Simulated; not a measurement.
## Bands by layer and vacuum level of bilayer T-YbI2

How far below the vacuum do the levels of bilayer T-YbI2 lie, and where along the normal do they sit?

Calculated with an electronic-structure code; DFT, PBEsol+U, plane-wave PAW, default files, scalar-relativistic, in the first sound run; inputs show where later runs differ.

Report form: the programs' logs are mostly left out.

### Step 1. Starting point

The cell holds 6 atoms: 4 I and 2 Yb. Its edges and angles: a = 4.496 Å, b = 4.496 Å, c = 26.251 Å, α = 90.0°, β = 90.0°, γ = 120.0°. It derives from YbI2. How the cell was made: sheets cut from a layered crystal; 2 sheets. Regions: L1, 1 atom (1 I); L2, 1 atom (1 Yb); L3, 1 atom (1 I); rest, 3 atoms (2 I and 1 Yb). Vacuum lies along c.

### Step 2. Bands by layer

This is the main run. States are solved along the surface zone's path and weighed by where they lie along the normal, since photoemission sees the top layers.

Contents of input.yaml:

```yaml
crystal:
  lattice:
    - [4.49569814, 0.0, 0.0]
    - [-2.24784907, 3.893388797, 0.0]
    - [0.0, 0.0, 26.2512288904]
  atoms:
    - { symbol: I, position: [0.6666666667, 0.3333333333, 0.6893720148] }
    - { symbol: Yb, position: [0.0, 0.0, 0.6238458727], spin: 1.0 }
    - { symbol: I, position: [0.3333333333, 0.6666666667, 0.5586911627] }
    - { symbol: I, position: [0.6666666667, 0.3333333333, 0.4413088373] }
    - { symbol: Yb, position: [0.0, 0.0, 0.3761541273], spin: 1.0 }
    - { symbol: I, position: [0.3333333333, 0.6666666667, 0.3106279852] }
magnetization:
  spin_polarized: true
kpoints:
  mp_grid: { grid: [6, 6, 1] }
scf:
  occupations: { method: fermi_dirac, width: 0.02 }
  n_extra_bands: 13
hamiltonian:
  xc: pbesol
  pseudopotentials: { kind: paw }
  hubbard:
    projectors: ortho-atomic
    sites: [{ species: Yb, l: f, u_eff: 6 }]
output:
  forces: true
  write_potential: true
  volumetric_format: []
  dos:
    projected: true
    de: 0.05
    e_range: [-30, 12]
    method: { smearing: { sigma: 0.12, scheme: gaussian } }
  eigenstates:
    kpoints:
      - [0.33333333, 0.33333333, 0.0]
      - [0.31666667, 0.31666667, 0.0]
      - [0.3, 0.3, 0.0]
      - [0.28333333, 0.28333333, 0.0]
      - [0.26666667, 0.26666667, 0.0]
      - [0.25, 0.25, 0.0]
      # [... 40 more points ...]
      - [0.36666667, 0.26666667, 0.0]
      - [0.35, 0.3, 0.0]
    e_range: [-8.0, 6.0]
    unfold:
      supercell_matrix: [[1, 0, 0], [0, 1, 0], [0, 0, 1]]
      layers:
        axis: 3
        edges: [0.158254, 0.408732, 0.408832, 0.591168, 0.591268, 0.841746]
```

Launch:

```
$ dft run input.yaml --threads 8 --pin off --max-ram 20480MiB --backend cpu --events-out ev --progress --plain --runs-dir out
```

It took 65 s on 8 threads of AMD EPYC 7B13 (Zen 3), shared host; peak memory 3 GiB.

Numbers from this step:

* free energy: -57090.7820 eV
* Fermi energy: 1.864 eV
* symmetry operations: 12
* gap on the k-mesh: 2.883 eV
* zero of energy: valence-band maximum
* share of occupied states in no projected shell: 0.0026 of the occupied states in the window
* ionisation potential, upper face: 5.800 eV
* upper vacuum level less the lowest empty level (Kohn–Sham affinity): 2.917 eV
* ionisation potential, lower face: 5.800 eV

A(k,E), total, spin up over k along the path and E. Zero: valence-band maximum.

Ten even steps from '0' (0.0 eV⁻¹) to '9' (22.4 eV⁻¹), each cell a mean:
```
222212222211212222232222232222
000122221110001101222111111100
321000112222222244211111111123
012222222233332200000000000011
000000000111111111000000001000
000000000000000000011111100000
000000000000000000000000000000
000000000000000000000000000000
000000000000000000000000000000
000000000000000000000000000000
000000000112221100000000000000
999999999887778899999999988999
000000011111111111000000000000
222222223344444333333333322222
222333333222222222222222233222
222111111000000011111111111222
111121111000000011111111111111
000000000000000000000000000000
000000000000000000000000000000
000000000000000000000000000000
000000000000000000000000000000
000000000000000000000000000000
```
Columns: k along the path (Å⁻¹) from 0 to 2.20; rows upwards: E (eV) from -6.26 to 6.16.

A(k,E), total, spin dn over k along the path and E. Zero: valence-band maximum.

Ten even steps from '_' (0.0 eV⁻¹) to '@' (22.4 eV⁻¹), each cell a mean:
```
::::::::..::::::::::....::..::::::::::--::::::::::--::::::::
______..::::::::......______....__..::::::..............____
--::..______....::::::::::::::::====::..................::--
__..::::::::::::::::--------::::________________________....
__________________..................________________..______
______________________________________............__________
____________________________________________________________
____________________________________________________________
____________________________________________________________
____________________________________________________________
__________________....::::::....____________________________
@@@@@@@@@@@@@@@@@@%%%%######%%%%@@@@@@@@@@@@@@@@@@%%%%@@@@@@
______________......................________________________
::::::::::::::::----==========--------------------::::::::::
::::::------------::::::::::::::::::::::::::::::::----::::::
::::::............______________......................::::::
........::........______________............................
____________________________________________________________
____________________________________________________________
____________________________________________________________
____________________________________________________________
____________________________________________________________
```
Columns: k along the path (Å⁻¹) from 0 to 2.20; rows upwards: E (eV) from -6.26 to 6.16.

A(k,E), top over k along the path and E. Zero: valence-band maximum.

Values in eV⁻¹, 12 rows by 16 columns, each cell a mean:
```
 2.2  2.9  3.5  4.3  2.8  2.3  2.0  2.1  2.4  3.2  4.5  3.9  3.9  3.8  3.2  2.2
 3.9  3.2  2.1  2.2  3.3  3.8  4.6  4.4  4.6  4.0  2.2  1.7  1.7  1.7  2.3  3.7
 0.3  0.5  1.5  2.0  2.1  2.4  1.7  1.9  1.4  1.3  1.1  0.7  0.5  1.0  1.3  0.4
 0.1  0.1  0.1  0.1  0.1  0.1  0.1  0.1  0.1  0.1  0.3  0.7  0.7  0.3  0.1  0.1
 0.1  0.1  0.1  0.1  0.1  0.1  0.1  0.1  0.1  0.1  0.1  0.1  0.1  0.1  0.1  0.1
 0.5  0.5  0.5  0.6  0.9  1.8  2.9  2.3  1.2  0.8  0.6  0.6  0.6  0.5  0.5  0.5
12.6 12.4 12.2 11.8 11.7 10.8  9.4 10.1 11.4 11.7 12.1 11.8 11.6 11.4 11.8 12.6
 3.7  3.7  3.8  4.1  4.9  5.4  5.8  5.7  5.0  4.3  4.1  4.3  4.9  4.3  3.8  3.6
 3.0  2.8  2.8  2.7  1.8  1.1  0.8  0.9  1.4  2.4  2.5  1.8  1.4  1.5  2.5  2.9
 0.4  0.5  0.4  0.2  0.4  0.5  0.6  0.5  0.5  0.3  0.5  0.9  0.9  0.9  0.8  0.4
 0.0  0.0  0.0  0.0  0.0  0.0  0.0  0.0  0.0  0.0  0.0  0.0  0.0  0.0  0.0  0.0
 0.0  0.0  0.0  0.0  0.0  0.0  0.0  0.0  0.0  0.0  0.0  0.0  0.0  0.0  0.0  0.0
```
Columns: k along the path (Å⁻¹) from 0 to 2.20; rows upwards: E (eV) from -6.26 to 6.16.

A(k,E), middle over k along the path and E. Zero: valence-band maximum.

Values in eV⁻¹, 12 rows by 16 columns, each cell a mean:
```
1.9 2.1 2.3 2.8 2.0 1.7 1.4 1.6 1.8 2.8 3.2 2.3 2.0 2.3 2.4 1.9
2.2 2.0 1.4 1.6 2.3 2.7 3.3 3.1 3.3 2.6 1.6 1.3 1.2 1.2 1.3 2.1
0.2 0.4 1.2 1.6 1.9 2.3 1.9 2.0 1.4 1.1 0.9 0.5 0.4 0.9 1.0 0.3
0.0 0.0 0.0 0.0 0.0 0.1 0.1 0.1 0.1 0.1 0.3 0.7 0.7 0.3 0.0 0.0
0.0 0.0 0.0 0.0 0.0 0.0 0.0 0.0 0.0 0.0 0.0 0.0 0.0 0.0 0.0 0.0
0.0 0.0 0.1 0.1 0.2 0.4 0.8 0.6 0.3 0.1 0.1 0.1 0.1 0.1 0.0 0.0
0.5 0.5 0.6 0.9 1.3 1.3 1.0 1.2 1.3 1.1 0.8 0.7 0.6 0.5 0.5 0.5
4.0 3.8 4.4 4.8 5.3 5.8 6.3 6.1 5.3 4.9 5.2 5.1 5.5 4.8 4.0 3.9
4.2 3.9 3.7 3.1 2.2 0.9 0.5 0.6 1.6 2.7 2.7 1.7 1.4 1.8 3.5 4.1
0.8 1.0 0.6 0.3 0.5 0.8 0.9 0.8 0.7 0.5 0.8 1.7 1.8 1.9 1.6 0.8
0.0 0.0 0.0 0.0 0.0 0.0 0.0 0.0 0.0 0.0 0.0 0.0 0.0 0.0 0.0 0.0
0.0 0.0 0.0 0.0 0.0 0.0 0.0 0.0 0.0 0.0 0.0 0.0 0.0 0.0 0.0 0.0
```
Columns: k along the path (Å⁻¹) from 0 to 2.20; rows upwards: E (eV) from -6.26 to 6.16.

Peaks of A(k,E) at the labelled points: for each region the eleven nearest the zero at most, each over 6 % of that point's highest, and the highest may be left out; weight and spread sum the levels within three half widths or 0.3 eV, so near peaks share levels. Peaks of the spectral function, the first 40 of 98 rows:

```csv
point,weight on,E (eV),A (1/eV),weight near the peak,rms spread of levels (eV)
K,total,-3.16,13.87,8,0.125
K,total,-2.88,34.13,8,0.125
K,total,-2.52,25.93,4,0
K,total,-2.12,14.66,6,0.137
K,total,-1.82,36.26,8,0.131
K,total,-1.48,26.77,4,0
K,total,-0.38,154.4,28,0.02
K,total,4.16,13.03,2,0
K,total,4.62,16.75,10,0.078
K,total,4.78,36.48,10,0.078
K,total,4.82,35.91,10,0.078
K,top,-2.9,7.202,1.726,0.122
K,top,-2.52,10.9,1.713,0
K,top,-2.12,5.036,2.332,0.132
K,top,-1.82,13.14,2.818,0.128
K,top,-1.48,6.815,0.99,0
K,top,-0.38,76.09,13.8,0.02
K,top,4.16,4.742,0.725,0
K,top,4.62,6.899,3.937,0.079
K,top,4.78,14.4,3.937,0.079
K,top,6.06,5.633,2.364,0.061
K,middle,-3.16,7.713,4.544,0.127
K,middle,-2.88,19.92,4.544,0.127
K,middle,-2.52,4.131,0.573,0
K,middle,-2.12,4.582,1.334,0.145
K,middle,-1.8,10.33,1.725,0.017
K,middle,-1.48,13.12,2.017,0
K,middle,-0.38,2.194,0.396,0.021
K,middle,4.16,3.534,0.548,0
K,middle,4.64,2.968,2.118,0.074
K,middle,4.84,8.354,2.118,0.074
K,middle,5.74,5.716,0.874,0
Γ,total,-3.42,12.91,2,0
Γ,total,-2.86,13.06,2,0
Γ,total,-1.82,38.29,10,0.047
Γ,total,-1.76,38.58,10,0.047
Γ,total,-1.32,35.28,10,0.067
Γ,total,-1.26,36.08,10,0.067
Γ,total,-0.4,91.69,18,0.075
Γ,total,-0.16,25.44,28,0.177
```

The DOS has structure finer than the step of the table below, so its rows give means over 1 eV, whole bins alone (the curve runs from -23.7 to 5.41 eV). Peaks (eV: height): total -21.8: 50.6, -11.8: 23.4, -1.8: 20.3, -0.4: 98.2; Yb 4f -0.4: 96.1; I 5p -2.9: 7.98, -1.8: 17.1, -0.2: 3.15; I 5s -11.8: 21.2; Yb 5d -1.8: 1.99, 3.1: 1.85, 3.7: 4.57, 4.6: 6.66.

* holds the states left over by the projection beside any projected weight of its own. DOS against E, zero at the valence-band maximum; means over each step; 7 of 8 lines; values in states/eV/cell:

```csv
E (eV),total,Yb 4f,I 5p,I 5s,Yb 5d,Yb 6s,Yb 6p*
-23,0,0,0,0,0,0,0
-22,11.9,0,0.0823,0.0263,0.0186,0.00502,0
-21,0.0892,0,5.8e-4,1.2e-4,1.2e-4,3.1e-5,0
-20,0,0,0,0,0,0,0
-19,0,0,0,0,0,0,0
-18,0,0,0,0,0,0,0
-17,0,0,0,0,0,0,0
-16,0,0,0,0,0,0,0
-15,0,0,0,0,0,0,0
-14,0,0,0,0,0,0,0
-13,0.00258,0,0,0.00213,0,4.3e-4,0
-12,7.93,0.00676,0.0208,7.13,0.480,0.257,0.0405
-11,0.0653,0,1.2e-4,0.0602,0.00437,2.3e-4,3.9e-4
-10,0,0,0,0,0,0,0
-9,0,0,0,0,0,0,0
-8,0,0,0,0,0,0,0
-7,0,0,0,0,0,0,0
-6,0,0,0,0,0,0,0
-5,0,0,0,0,0,0,0
-4,0.213,2.1e-4,0.151,0.00122,0.0301,0.0302,8.6e-4
-3,6.34,0.0345,5.00,0.0771,0.593,0.579,0.0540
-2,13.0,0.511,11.0,0.0389,1.22,0.0720,0.130
-1,7.77,3.95,3.54,0.0228,0.211,0.00484,0.0379
0,24.7,23.4,1.12,0.00833,0.0862,0.00913,0.0542
1,0,0,0,0,0,0,0
2,0,0,0,0,0,0,0
3,1.26,0.00128,0.0669,0.0180,0.925,0.144,0.101
4,4.44,0.00924,0.367,0.0529,3.04,0.455,0.521
```

This run's widths, added to any smearing of the DOS itself: Gaussian 0.15 eV, Lorentzian 0.2 eV plus 0.03 an eV of depth. Table of intensity by binding energy, zero at the valence-band maximum; values in % of the maximum within 13 eV:

```csv
binding energy (eV),21.2 eV,40.8 eV,1486.7 eV,5950 eV
-1,1.17,1.31,1.11,1.39
0,14.7,24.5,23.2,25.4
1,20.4,10.4,6.87,12.6
2,83.2,22.1,4.81,29.3
3,42.1,10.4,2.09,15.5
4,3.73,1.13,0.317,1.55
5,1.03,0.427,0.146,0.564
6,0.515,0.288,0.0962,0.390
7,0.314,0.241,0.0742,0.355
8,0.213,0.232,0.0660,0.400
9,0.154,0.254,0.0711,0.563
10,0.117,0.338,0.109,1.11
11,-,0.842,0.387,4.68
12,-,3.68,2.12,26.7
13,-,0.617,0.215,2.58
14,-,0.487,0.0858,0.957
15,-,0.559,0.0625,0.679
16,-,0.727,0.0609,0.674
17,-,1.03,0.0719,0.827
18,-,1.63,0.101,1.20
19,-,2.97,0.171,2.11
20,-,7.07,0.391,4.92
21,-,31.2,1.70,21.6
22,-,95.2,5.15,65.6
23,-,13.7,0.745,9.45
```

Maxima picked by a test of local sharpness, so broad peaks and shoulders can be missing; peaks within 0.45 eV of a curve's cut are left out. Valence peaks, by row:

```csv
photon energy (eV),binding energy (eV),height (% of the maximum within 13 eV),main shell,its share (%)
21.2,2.911,43.29,I 5p,90.05
21.2,1.761,100,I 5p,89.83
21.2,0.3109,35.01,Yb 4f,53.66
40.8,21.76,119,Yb 5p,99.87
40.8,11.81,4.629,I 5s,59.13
40.8,2.911,10.75,I 5p,76.86
40.8,1.761,27.18,I 5p,74.26
40.8,0.3609,100,Yb 4f,96.43
1487,21.76,6.442,Yb 5p,99.47
1487,1.411,7.253,Yb 4f,59.4
1487,0.3609,100,Yb 4f,99.42
5950,21.76,82.05,Yb 5p,99.64
5950,11.81,32.75,I 5s,97.43
5950,2.911,15.84,I 5p,88.45
5950,1.761,35.74,I 5p,88.9
5950,0.3609,100,Yb 4f,94.92
```

From the valence-band maximum. The planar mean, electrostatic potential by z:

z (Å), planar mean, electrostatic potential (eV) and a bar from the least value:
```
        0       5.80 ##############################
        1       5.80 ##############################
        2       5.80 ##############################
        3       5.80 ##############################
        4       5.80 ##############################
        5       5.80 ##############################
        6       5.73 ##############################
        7       4.29 ##########################
        8       0.11 ###############
        9      -2.09 ##########
       10      -5.77 
       11      -1.81 ##########
       12       0.06 ###############
       13       4.79 ###########################
       14       0.81 #################
       15      -1.12 ############
       16      -4.52 ###
       17      -2.93 #######
       18      -0.22 ##############
       19       2.59 ######################
       20       5.64 ##############################
       21       5.79 ##############################
       22       5.80 ##############################
       23       5.80 ##############################
       24       5.80 ##############################
       25       5.80 ##############################
       26       5.80 ##############################
```

Sums over each group's atoms; left-over states aren't shared out by site. Site centres, by row:

```csv
group,element,shell,occupied states,centre of occupied part (eV),centre up to the window's top (eV)
layer 1,I,5s,1.841,-11.66,-11.19
layer 1,I,5p,5.231,-2.045,-1.707
layer 2,Yb,6s,0.4789,-5.517,1.058
layer 2,Yb,5p,5.93,-21.76,-21.76
layer 2,Yb,5d,1.323,-4.042,2.262
layer 2,Yb,4f,13.97,-0.4085,-0.4045
layer 3,I,5s,1.841,-11.69,-11.24
layer 3,I,5p,5.227,-2.124,-1.808
other layers,I,5s,3.682,-11.68,-11.22
other layers,I,5p,10.46,-2.085,-1.757
other layers,Yb,6s,0.4789,-5.517,1.058
other layers,Yb,5p,5.93,-21.76,-21.76
other layers,Yb,5d,1.323,-4.042,2.262
other layers,Yb,4f,13.97,-0.4085,-0.4045
```

Window up to 5.4 eV. Shell moments, by row:

```csv
element,shell,occupied states an atom,centre of occupied part (eV),rms width of occupied part (eV),centre up to the window's top (eV),rms width up to the window's top (eV)
I,5s,1.841,-11.68,1.482,-11.22,3.063
I,5p,5.229,-2.085,1.483,-1.757,2.038
Yb,6s,0.4789,-5.517,4.196,1.058,5.429
Yb,5p,5.93,-21.76,0.08783,-21.76,0.08783
Yb,6p*,0.1589,-3.023,3.481,4.057,2.56
Yb,5d,1.323,-4.042,4.073,2.262,4.2
Yb,4f,13.97,-0.4085,0.335,-0.4045,0.3632
```

Recipe: projected DOS times atomic cross section and asymmetry factor (unpolarised light, 54.7° from the beam), occupied states only, Fermi edge at 300 K, a Lorentzian width of 0.2 eV growing by 0.03 eV per eV of binding energy, and a resolution of 0.15 eV. Each atom is damped by exp[−depth/(λ cos θ)], θ = 0° from the normal, λ from the universal curve. Curves are cut 10 eV under the photon energy, above any shell that the free atom's threshold puts out of reach, or at the lower edge of the window: 10.7 eV at 21.2 eV, 23.7 eV at 40.8 eV, 23.7 eV at 1486.7 eV and 23.7 eV at 5950 eV. A star in tables and legends marks shells that hold the states left over by the projection (0.3 % of the filled ones), a stand-in for orbitals that the files don't project on. Matrix elements of the solid and inelastic losses aren't modelled, nor non-dipole terms, which matter above 3 keV.

Share of each shell in the spectrum's area (%), by photon energy:

```csv
shell,21.2 eV,40.8 eV,1486.7 eV,5950 eV
I 5s,0.0,1.1,3.5,13.5
I 5p,84.8,12.4,8.0,20.7
Yb 5p,0.0,61.9,11.6,43.4
Yb 5d,8.6,3.3,0.6,0.9
Yb 4f,6.5,21.2,76.2,21.3
```

Cross sections used, in Mb an electron:

```csv
shell,21.2 eV,40.8 eV,1486.7 eV,5950 eV
I 5s,-,0.050,9.6e-4,7.1e-5
I 5p,1.9,0.19,7.5e-4,3.8e-5
Yb 5p,-,1.9,0.0020,1.4e-4
Yb 5d,1.9,0.44,4.3e-4,1.3e-5
Yb 4f,0.11,0.27,0.0054,2.9e-5
```

Regions along c: top from 15.5 to 22.1 Å, middle from 10.7 to 15.5 Å.

The largest force component on a free atom is 0.070 eV/Å, so the geometry isn't quite at rest for these settings. The starting moments died away, so the state found is non-magnetic.

(Part 1 of 2 ends here.)

[Logs are printed without paths, hosts, clocks, repeated set-up lines and the standing remarks that a program may print on its own settings, such as how far it seeks lower states.]

[Hosts, paths, dates, database ids (printed as entryN), source tags and the programs' standing remarks are cut or masked in the printed files.]

[Maps of the electrostatic potential energy from the program leave out the sawtooth potential of an applied field or a dipole correction, so their vacuum need not be flat; work functions include it.]
